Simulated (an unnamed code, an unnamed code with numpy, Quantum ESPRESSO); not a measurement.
# Rb2Te: band edges in two programs, part 4 of 4

How far can the band-edge numbers of Rb2Te be trusted? Compute them twice, with different programs.

Quantum ESPRESSO 7.5 and the unnamed code; DFT LDA, scalar-relativistic, plane waves, GBRV ultrasoft pseudopotentials (the session's first sound run).

So far. Step 7 (Zone-centre phonons and dielectric response, Quantum …): The ε∞ is isotropic, 3.62. Mean Born charge (rows field, columns displacement), before the sum rule: Rb1 0.94, Te3 -1.88 e. Step 8 (Modes, infrared intensities and the static constant …): The highest mode in this list at Γ, 91.0 cm⁻¹, has its largest share on Te (57 % of the kinetic energy). The strongest infrared line lies at 91 cm⁻¹ (T_1u G_15 G_4- I).

**9. Bands over the whole zone, the unnamed code**

This step: DFT LDA, scalar-relativistic, plane waves, PAW; PAW set soft_1 (unnamed code).

Contents of input.yaml:

```yaml
crystal:
  lattice:
    - [0.0, 4.13051267, 4.13051267]
    - [4.13051267, 0.0, 4.13051267]
    - [4.13051267, 4.13051267, 0.0]
  atoms:
    - { symbol: Rb, position: [0.25, 0.25, 0.25] }
    - { symbol: Rb, position: [0.75, 0.75, 0.75] }
    - { symbol: Te, position: [0.0, 0.0, 0.0] }
kpoints:
  mp_grid: { grid: [6, 6, 6] }
  band_path:
    path:
      - [[0.0, 0.0, 0.0], [0.5, 0.0, 0.5], [0.625, 0.25, 0.625]]
      - [[0.375, 0.375, 0.75], [0.0, 0.0, 0.0], [0.5, 0.5, 0.5], [0.5, 0.25, 0.75], [0.5, 0.0, 0.5]]
    npoints: 8
hamiltonian:
  xc: lda
  pseudopotentials: { kind: paw, paw: { folder: soft_1 }, xc_functional: pbe }
scf:
  occupations: { method: gaussian, width: 0.01 }
  n_extra_bands: 9
output:
  eigenvalues: true
  boltztrap: { nscf_kmesh: [12, 12, 12] }
checkpoint:
  read: start.run
  write: ck
  compress: false
  write_wavefunctions: false
  write_every: 100000
```

Command:

```
dft run input.yaml --threads 4 --pin off --max-ram 9216MiB --backend cpu --events-out ev --progress --plain --runs-dir out
```

Numbers of over 12 decimals in the logs are rounded to 6 here.

Output:

```text
scf.n_extra_bands = 9 over 17 filled bands (N_el = 34.0): the run solves 26 bands
Engine: dft, x86_64-unknown-linux-gnu
Pseudopotentials: kind: paw
Pseudopotential: Rb, paw, valence charge 9, recommended cutoff 420 eV (normal), soft_1/Rb.paw
Pseudopotential: Te, paw, valence charge 16, recommended cutoff 420 eV (normal), soft_1/Te.paw
Functional definition: SPW92
  exchange = slater_x
  correlation = pw_c
[...]
--- Band table (eV; the first three rows and the last of 16) ---
  k-point 0: bands = [... 13 lower, -5.4954, 2.9337, 2.9337, 2.9337, 5.0622, 7.4681, 7.4681, 9.7506, ... 5 higher]
  k-point 1: bands = [... 13 lower, -5.4017, 2.7557, 2.9789, 2.9789, 5.6197, 7.5308, 7.5308, 9.0662, ... 5 higher]
  k-point 2: bands = [... 13 lower, -5.2417, 2.5868, 3.0721, 3.0721, 6.5583, 7.7281, 7.7281, 8.0829, ... 5 higher]
  k-point 15: bands = [... 13 lower, -5.1160, 2.5325, 2.9977, 3.2464, 6.1739, 7.4685, 8.2235, 8.8500, ... 5 higher]
[key lines of the parts left out:]
SCF converged after 2 iterations
Free energy (F): -13171.868102 eV
Fermi energy:    4.157974 eV
```

Run time: 2.7 s. Hardware: 4 threads of Intel Xeon Platinum 8488C (Sapphire Rapids), shared host; peak memory 0.54 GiB.

Numbers from this step:

```yaml
free_energy: -13171.8681 eV
energy_per_atom: -4390.6227 eV
volume_per_atom: 46.98 Å³/atom
gap_on_the_ground_state_mesh: 1.809 eV
direct_gap_on_the_ground_state_mesh: 2.128 eV
```

Electronic bands along the path, in eV, zero at the Fermi level of the run; v1 is the highest filled band, c1 the lowest empty one:

```csv
point,v3,v2,v1,c1,c2,c3,c4
Γ,-1.22,-1.22,-1.22,0.90,3.31,3.31,5.59
halfway,-1.66,-1.06,-1.06,2.24,3.00,3.71,4.17
X,-1.84,-0.90,-0.90,1.90,2.99,4.33,4.98
halfway,-1.78,-0.98,-0.91,1.94,3.08,4.38,4.72
U,-1.61,-1.15,-0.94,2.08,3.29,4.38,4.50
jump to K,-1.61,-1.15,-0.94,2.08,3.29,4.38,4.50
halfway,-1.53,-1.14,-1.11,2.31,3.32,3.48,4.62
Γ,-1.22,-1.22,-1.22,0.90,3.31,3.31,5.59
halfway,-1.51,-1.13,-1.13,1.96,3.46,3.46,4.44
L,-1.60,-1.04,-1.04,2.96,3.13,3.73,3.73
halfway,-1.50,-1.23,-0.98,2.42,3.41,3.96,4.01
W,-1.40,-1.40,-0.91,2.06,3.66,3.66,4.52
halfway,-1.72,-1.06,-0.91,1.98,3.17,4.25,4.74
X,-1.84,-0.90,-0.90,1.90,2.99,4.33,4.98
```

The path shows an indirect gap of 1.81 eV (valence top at X, conduction bottom at Γ). The least direct gap is 2.13 eV.

**10. Effective masses, the unnamed code**

input.yaml, the sections that differ from step 9:

```yaml
kpoints:
  mp_grid: { grid: [6, 6, 6] }
output:
  eigenvalues: true
  eigenstates:
    kpoints:
      - [0.0, 0.0, 0.0]
      - [0.0, 0.005259132, 0.005259132]
      - [0.005259132, 0.0, 0.005259132]
      - [0.005259132, 0.005259132, 0.0]
      - [0.003718768, 0.003718768, 0.007437536]
      - [-0.003718768, 0.003718768, 0.0]
      - [0.003718768, 0.007437536, 0.003718768]
      - [-0.003718768, 0.0, 0.003718768]
      [... 151 more points cut here ...]
# crystal, hamiltonian, scf, checkpoint: as in step 9
```

Output:

```text
[...]
Crystal: 3 atoms, lattice volume = 140.942 Å³
Basis set: ecut = 420 eV, 2733 PW (Γ)
Bands: 26, of which v1, the nominal top of the filled ones, is band 17 counted from 1 (16 counted from 0)
Symmetry: 48 space group operations
[...]
k-points: 16 of 216
[...]
--- Band table (eV; the first three rows and the last of 16) ---
  k-point 0: bands = [... 13 lower, -5.4954, 2.9337, 2.9337, 2.9337, 5.0622, 7.4681, 7.4681, 9.7506, ... 5 higher]
  k-point 1: bands = [... 13 lower, -5.4017, 2.7557, 2.9789, 2.9789, 5.6197, 7.5308, 7.5308, 9.0662, ... 5 higher]
  k-point 2: bands = [... 13 lower, -5.2417, 2.5868, 3.0721, 3.0721, 6.5583, 7.7281, 7.7281, 8.0829, ... 5 higher]
  k-point 15: bands = [... 13 lower, -5.1160, 2.5325, 2.9977, 3.2464, 6.1739, 7.4685, 8.2235, 8.8500, ... 5 higher]
[key lines of the parts left out:]
SCF converged after 2 iterations
Free energy (F): -13171.868102 eV
Fermi energy:    4.157974 eV
```

Wall time 3.6 s (4 threads); peak memory 0.66 GiB; 13 s of CPU time.

Principal masses from central differences at 0.008 and 0.03 1/Å; none where several bands meet, where no mass tensor could be fitted or where the gap at the point is too small for a parabola. Band extrema:

```csv
band,point,k1,k2,k3,valleys in the zone,degeneracy,E - E_VBM (eV),direct gap there (eV),m1 (m_e),m2 (m_e),m3 (m_e),DOS mass of one valley (m_e),conductivity mass (m_e),non-parabolicity (1/eV)
conduction,Γ,0,0,0,1,1,1.808,2.128,0.277,0.277,0.277,0.277,0.277,-
conduction,X,0,-0.5,-0.5,3,1,2.804,2.804,0.622,1.58,1.58,1.16,1.04,-
valence,X,0,-0.5,-0.5,3,2,0,2.804,-,-,-,-,-,-
```

Cartesian directions of the cell. Directional masses, by row:

```csv
band,point,branch from the edge,offset from the edge (eV),m along 100 (m_e),m along 010 (m_e),m along 001 (m_e),m along 110 (m_e),m along 101 (m_e),m along 011 (m_e),m along 111 (m_e)
conduction,Γ,1,0,0.277,0.277,0.277,0.277,0.277,0.277,0.277
conduction,X,1,0,0.622,1.58,1.58,0.892,0.892,1.57,1.04
valence,X,1,0,2.94,23,23,5.2,5.2,7.66,4.99
valence,X,2,0,2.94,0.836,0.836,1.3,1.3,0.902,1.17
```

The refined gap is 1.808 eV, within a few meV of the value on the ground-state mesh. Spin–orbit coupling is left out, and with these heavy atoms it can move the edges and change the masses.

**11. Transport from the interpolated bands, the unnamed code**

This step: DFT LDA, scalar-relativistic, plane waves, PAW; PAW set soft_1 (unnamed code with numpy post-processing).

Numbers from this step:

* electron density-of-states mass at 300 K: 0.28 m_e, all valleys; rough where light

Mean of the diagonal. Seebeck coefficient against n-type doping:

```csv
n-type doping (cm^-3),300 K (μV/K),600 K (μV/K),900 K (μV/K)
1.0e17,-527,-619,-673
1.0e18,-330,-421,-475
3.0e18,-240,-328,-382
1.0e19,-150,-230,-281
3.0e19,-85.1,-148,-194
1.0e20,-40.9,-79,-112
3.0e20,-20.8,-41.1,-61.6
1.0e21,-14.2,-31,-
```

Mean of the diagonal. Table of Seebeck coefficient by p-type doping:

```csv
p-type doping (cm^-3),300 K (μV/K),600 K (μV/K),900 K (μV/K)
1.0e17,1014,1069,1043
1.0e18,816,870,894
3.0e18,721,776,800
1.0e19,618,672,696
3.0e19,523,577,602
1.0e20,419,474,498
3.0e20,324,379,403
1.0e21,221,275,299
```

Settings: bands on 12×12×12 points, 491 star functions (5 a point), sums on 77×77×77; no shift of the gap.

The thermal density-of-states mass of electrons, 0.28 mₑ, agrees with 0.28 mₑ from the curvature and the valley count.

**12. Deformation potentials, the unnamed code**

Numbers from this step:

```yaml
conduction_volume_potential: -1.505 eV, from the deepest semicore band
valence_volume_potential: -0.024 eV, from the deepest semicore band
c44: 5.7 GPa
effective_acoustic_potentials: 1.51 eV, electrons, as the scattering model takes them: the volume part, with a shear part where a uniaxial potential or b and d were obtained; below cubic symmetry the r.m.s. over the strain directions that were run, each counted once
volume_deformation_potential_of_the_gap: -1.481 eV, dE_gap/dlnV
pressure_coefficient_of_the_gap: 97.6 meV/GPa
```

Central differences at +-0.005; hydro per unit volume strain; trig: xy = yz = xz; mean over a degenerate set; potential at the nuclei: smooth potential under a Gaussian of 0.2 Å, mean over atoms; neither reference gives absolute potentials. Deformation, by row:

```csv
strain,band,point,kx (Å⁻¹),ky (Å⁻¹),kz (Å⁻¹),"dE/d(strain), from the electrostatic potential at the nuclei (eV)",the same from the deepest semicore band (eV),lowest branch less the mean (eV),highest branch less the mean (eV)
hydro,conduction,Γ,0,0,0,-0.315,-1.505,-,-
hydro,valence,X,-0.761,0,0,1.165,-0.024,0,0
zz,conduction,Γ,0,0,0,-0.307,-1.508,-,-
zz,valence,X,-0.761,0,0,0.797,-0.404,-0.358,0.358
zz,valence,X,0,0,-0.761,1.937,0.736,0,0
trig,conduction,Γ,0,0,0,-0.004,0.019,-,-
trig,valence,X,-0.761,0,0,-0.003,0.02,-1.545,1.545
```

One per cent more volume, by uniform scaling, moves the gap of 1.81 eV by -15 meV.

**13. Zone-centre phonons and dielectric response, the unnamed code**

The force constants come from the linear response of the density to a displacement.

This step: DFT LDA, scalar-relativistic, plane waves, PAW; PAW set soft_1 (unnamed code).

input.yaml, the sections that differ from step 10:

```yaml
scf:
  occupations: { method: fixed }
output:
  eigenvalues: true
phonons:
  method: dfpt
  dielectric: true
  rigid_motions: translations
# crystal, kpoints, hamiltonian: as in step 10
# checkpoint: removed
```

Output:

```text
[...]
Crystal: 3 atoms, lattice volume = 140.942 Å³
Basis set: ecut = 420 eV, 2733 PW (Γ), exchange–correlation on 80×80×80 points (8 copies of the dense FFT grid, shifted against one another)
Bands: 21, of which v1, the nominal top of the filled ones, is band 17 counted from 1 (16 counted from 0)
Symmetry: 48 space group operations
k-points: 46 of 216 (irreducible under 4 space group operations, time reversal used)
[...]
optical modes at Γ + LO–TO along q̂ = [1.0000, 0.0000, 0.0000]:
      ω (cm⁻¹)  modes    IR ((D/Å)²/amu)
[...]
optical modes at Γ + LO–TO along q̂ = [0.0000, 1.0000, 0.0000]:
      ω (cm⁻¹)  modes    IR ((D/Å)²/amu)
[...]
113.87      1             1.1218
  optical modes at Γ + LO–TO along q̂ = [0.0000, 0.0000, 1.0000]:
      ω (cm⁻¹)  modes    IR ((D/Å)²/amu)
         76.06      3             0.0000
         91.03      2             2.2436
        113.87      1             1.1218
[key lines of the parts left out:]
SCF converged after 9 iterations
Free energy (F): -13171.868103 eV
Fermi energy:    3.253676 eV
```

Wall time 23 s (4 threads); peak memory 0.97 GiB.

Numbers from this step:

```
VBM k       : 0, -0.5, -0.5
CBM k       : 0, 0, 0
point group : m-3m
```

ε∞:

```
3.63 0.00 0.00
0.00 3.63 0.00
0.00 0.00 3.63
```

ε₀ (ions relaxed, fixed cell):

```
5.68 0.00 0.00
0.00 5.68 0.00
0.00 0.00 5.68
```

Born charge (rows field, columns displacement) (e), principal values of the symmetric part by kind of site:

```csv
atom,atoms with these values,low,middle,high,mean
Rb1,2,0.94,0.94,0.94,0.94
Te3,1,-1.88,-1.88,-1.88,-1.88
```

In full for Rb1:

```
0.94 0.00 0.00
0.00 0.94 0.00
0.00 0.00 0.94
```

The ions raise the dielectric constant from 3.63 to 5.68, as means over the axes. At Γ itself the modes leave out the LO-TO term; with it the longitudinal polar modes lie above their transverse partners.

**14. Summary of results**

| Property | Result |
| --- | --- |
| gap | 1.81 (Quantum ESPRESSO), 1.81 (unnamed code) eV |
| electron conductivity mass | 0.277 (Quantum ESPRESSO), 0.277 (unnamed code) mₑ |
| Seebeck, n-type 1e19 cm⁻³, 300 K | -149 (Quantum ESPRESSO), -150 (unnamed code) µV/K |
| Seebeck, p-type 1e19 cm⁻³, 300 K | 617 (Quantum ESPRESSO), 618 (unnamed code) µV/K |
| volume deformation potential of the gap | -1.48 (Quantum ESPRESSO), -1.48 (unnamed code) eV |
| pressure coefficient of the gap | 97 (Quantum ESPRESSO), 97.6 (unnamed code) meV/GPa |
| bulk modulus | 15.2 (Quantum ESPRESSO), 15.2 (unnamed code) GPa |
| C44 | 5.6 (Quantum ESPRESSO), 5.7 (unnamed code) GPa |
| ε∞ | 3.62 (Quantum ESPRESSO), 3.63 (unnamed code) |
| static dielectric constant | 5.67 (Quantum ESPRESSO), 5.68 (unnamed code) |

In words: The gaps differ by 0 meV. Among the quantities of the table that exceed 0.2 in their units, and the masses, the largest relative difference is in the C44 (1.8 %), and the median over these 10 is 0.2 %. The programs use different potentials, which explains part of the differences. Potentials of a single edge depend on each program's reference level, so only differences of edges are ranked here. The runs shown took, of CPU time, 1.8 min in the unnamed code, on shared hosts. The structure was relaxed in Quantum ESPRESSO beforehand. The strained runs behind the potentials are not shown. Semilocal functionals usually give gaps that are too small, and light masses that are too light along with them. Spin–orbit coupling is left out, which can shift and split bands of the heavier elements. The PAW files were made for PBE, whichever functional acts on the valence electrons.

[Launcher and loader lines and one remark on files are left out of these logs.]

[Logs are printed without paths, hosts, clocks, repeated set-up lines and the standing remarks that a program may print on its own settings, such as how far it seeks lower states.]

[Hosts, paths, dates, database ids (printed as entryN), source tags and the programs' standing remarks are cut or masked in the printed files.]
